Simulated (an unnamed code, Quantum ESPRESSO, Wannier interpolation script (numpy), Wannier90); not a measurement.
# Berry curvature and Hall response of MnSi, part 4 of 4

Wanted: a Wannier model of MnSi with spin–orbit coupling, checked against the run, and its Hall response.

Quantum ESPRESSO and Wannier90; PBE, plane waves, spinors with spin–orbit coupling; Wannier interpolation.

So far. Step 9 (Interpolation on dense meshes): On the meshes from coarse to fine the spin Hall component z:xy at 300 K reads -86, -87 and -86 (hbar/e) S/cm. The last step changes it by under 1 %, so at the Fermi energy the sum has settled for this model.

The database entry behind the starting cell differs from later determinations by our own check (0.1 to 0.3 % short, probably kX units), so it need not match the best structure at ambient conditions.

## 10. Spin Hall conductivity by postw90

Level of this step: PBE plane-wave DFT on spinors with spin-orbit coupling, PseudoDojo norm-conserving fully relativistic potentials; Wannier interpolation, rigid bands, intrinsic parts; majority spin along the axis (Wannier90).

postw90 gives one component by its own formula, as a check of size and sign.

w.win reads:

```
(the same file with)
berry = true
berry_task = shc
shc_method = qiao
berry_kmesh = 12 12 12
shc_alpha = 1
shc_beta = 2
shc_gamma = 3
kubo_adpt_smr = false
kubo_smr_fixed_en_width = 0.02
fermi_energy_min = 14.8441
fermi_energy_max = 16.8441
fermi_energy_step = 0.1
```

Run with:

```
$ OMP_NUM_THREADS=1 mpirun -n 8 postw90.x w > shc.out
```

The log of the run:

```text
[excerpt: banners, tables of k-points and intermediate centres left out]
                                    SYSTEM
                                    ------
                              Lattice Vectors (Ang)
                    a_1     4.548000   0.000000   0.000000
                    a_2     0.000000   4.548000   0.000000
                    a_3     0.000000   0.000000   4.548000
                   Unit Cell Volume:      94.07221  (Ang^3)
                        Reciprocal-Space Vectors (Ang^-1)
                    b_1     1.381527   0.000000   0.000000
                    b_2     0.000000   1.381527   0.000000
                    b_3     0.000000   0.000000   1.381527
 *----------------------------------------------------------------------------*
 |   Site       Fractional Coordinate          Cartesian Coordinate (Ang)     |
 +----------------------------------------------------------------------------+
 | mn   1   0.13800   0.13800   0.13800   |    0.62762   0.62762   0.62762    |
 | mn   2   0.36200   0.86200   0.63800   |    1.64638   3.92038   2.90162    |
 | mn   3   0.63800   0.36200   0.86200   |    2.90162   1.64638   3.92038    |
 | mn   4   0.86200   0.63800   0.36200   |    3.92038   2.90162   1.64638    |
 | si   1   0.84600   0.84600   0.84600   |    3.84761   3.84761   3.84761    |
 | si   2   0.65400   0.15400   0.34600   |    2.97439   0.70039   1.57361    |
 | si   3   0.34600   0.65400   0.15400   |    1.57361   2.97439   0.70039    |
 | si   4   0.15400   0.34600   0.65400   |    0.70039   1.57361   2.97439    |
 *----------------------------------------------------------------------------*
 *-------------------------------- POSTW90 -----------------------------------*
 |  Number of Wannier Functions               :               104             |
[... cut ...]
 +----------------------------------------------------------------------------+
 | Completeness relation is fully satisfied [Eq. (B1), PRB 56, 12847 (1997)]  |
 +----------------------------------------------------------------------------+
 |                  b_k Vectors (Ang^-1) and Weights (Ang^2)                  |
 |                  ----------------------------------------                  |
 |            No.         b_k(x)      b_k(y)      b_k(z)        w_b           |
 |            ---        --------------------------------     --------        |
 +----------------------------------------------------------------------------+
 |                           b_k Directions (Ang^-1)                          |
 |                           -----------------------                          |
 |            No.           x           y           z                         |
 |            ---        --------------------------------                     |
 +----------------------------------------------------------------------------+
 Reading restart information from file w.chk :
 written on   at 01:51:17 ... done
 Reading overlaps from w.mmn in get_AA_R
 Reading spin matrices from w.spn in get_SS_R : Created
 Reading spin matrices from w.spn in get_SHC_R : Created
 Reading overlaps from w.mmn in get_SHC_R
 Properties calculated in module  b e r r y
   * Spin Hall Conductivity
     Qiao's SHC (Phys.Rev.B 98.214402)
     Fermi energy scan
 Calculation started
   k-points       wall      diff
 Interpolation grid: 12 12 12
 Using fixed smearing
       fixed smearing width    0.020 eV
 Output data files related to Spin Hall conductivity:
   * w-shc-fermiscan.dat
 All done: postw90 exiting
[key lines of the parts left out:]
|  Fermi energy     :      21 steps from   14.844 to   16.844 eV             |
```

T = 0 K, mesh [12, 12, 12]. Table of spin Hall conductivity, z:xy by shift of the Fermi energy, zero at the Fermi energy typed for the model:

| shift of the Fermi energy (eV) | spin Hall conductivity, z:xy ((hbar/e) S/cm) |
| --- | --- |
| -1.000 | 14.9 |
| -0.900 | -27 |
| -0.800 | 11.6 |
| -0.700 | -111 |
| -0.600 | -166 |
| -0.500 | -227 |
| -0.400 | -101 |
| -0.300 | -237 |
| -0.200 | 166 |
| -0.100 | -130 |
| 0.000 | -70.4 |
| 0.100 | -27 |
| 0.200 | 3.5 |
| 0.300 | 3.7 |
| 0.400 | -17.5 |
| 0.500 | 47.9 |
| 0.600 | -14.2 |
| 0.700 | 3.8 |
| 0.800 | 11.7 |
| 0.900 | -4.5 |
| 1.000 | -11.6 |

The scan is centred on the Fermi energy typed for the model. At zero temperature and on this coarse mesh it is a rough check: at zero shift it gives -70.4, and the dense sum at 300 K gave -86 for this component, at a Fermi energy moved by -35 meV.

## 11. What came out

| Quantity | Value |
| --- | --- |
| state | ferromagnetic |
| anomalous Hall conductivity at 300 K (yz, zx, xy) | 0, 0, -169 S/cm |
| anomalous Nernst conductivity at 300 K | 0, 0, -0.44 A/(m K), in doubt |
| spin Hall conductivity z:xy (spin:current,field) at 300 K | -86 (hbar/e) S/cm |
| Wannier functions | 104, miss along the path 18 meV r.m.s. near the Fermi energy |

At 300 K the intrinsic Hall conductivity along the spin axis is -169 S/cm (in doubt, see below). The spin Hall conductivity z:xy is -86 (hbar/e) S/cm, a small value. Within ±1.0 eV this spin Hall component is largest in size, about -199, with the Fermi energy shifted by -0.50 eV, and it changes sign in that range; away from zero shift the mesh wasn't checked. In doubt: the Hall value (not converged in the mesh) and the Nernst value (not converged in the mesh). A shift of the Fermi energy by ±0.1 eV moves the largest component between -226 and -149 S/cm. The curvature on the map reaches about 84 Å². The search found 9 touching points with a Chern number within 0.2 eV of the Fermi energy; their charges sum to -3, so the list is not whole. In the results only the spin Hall component with the spin along the moments is given; where spin–orbit splittings are small, it also hangs on the damping of close pairs (0.02 eV here). Only the intrinsic part is computed; wherever there are carriers, scattering adds side-jump and skew parts of either sign. The moments ended far under the typed ones, so the state and its Hall response may hang strongly on the settings.

[Logs and program files are shortened in this print: banners, set-up blocks, solver, clock and traceback lines can be left out without a mark of their own.]

[Logs are printed without paths, hosts, clocks, repeated set-up lines and the standing remarks that a program may print on its own settings, such as how far it seeks lower states.]

[Hosts, paths, dates, database ids (printed as entryN), source tags and the programs' standing remarks are cut or masked in the printed files.]

[Where a cell is said to come from a database of computed structures, the database is the Materials Project.]

[Lattice constants of own cells that a recipe calls measured were typed without a cited source.]

[This study's Quantum ESPRESSO runs used version 7.5.]
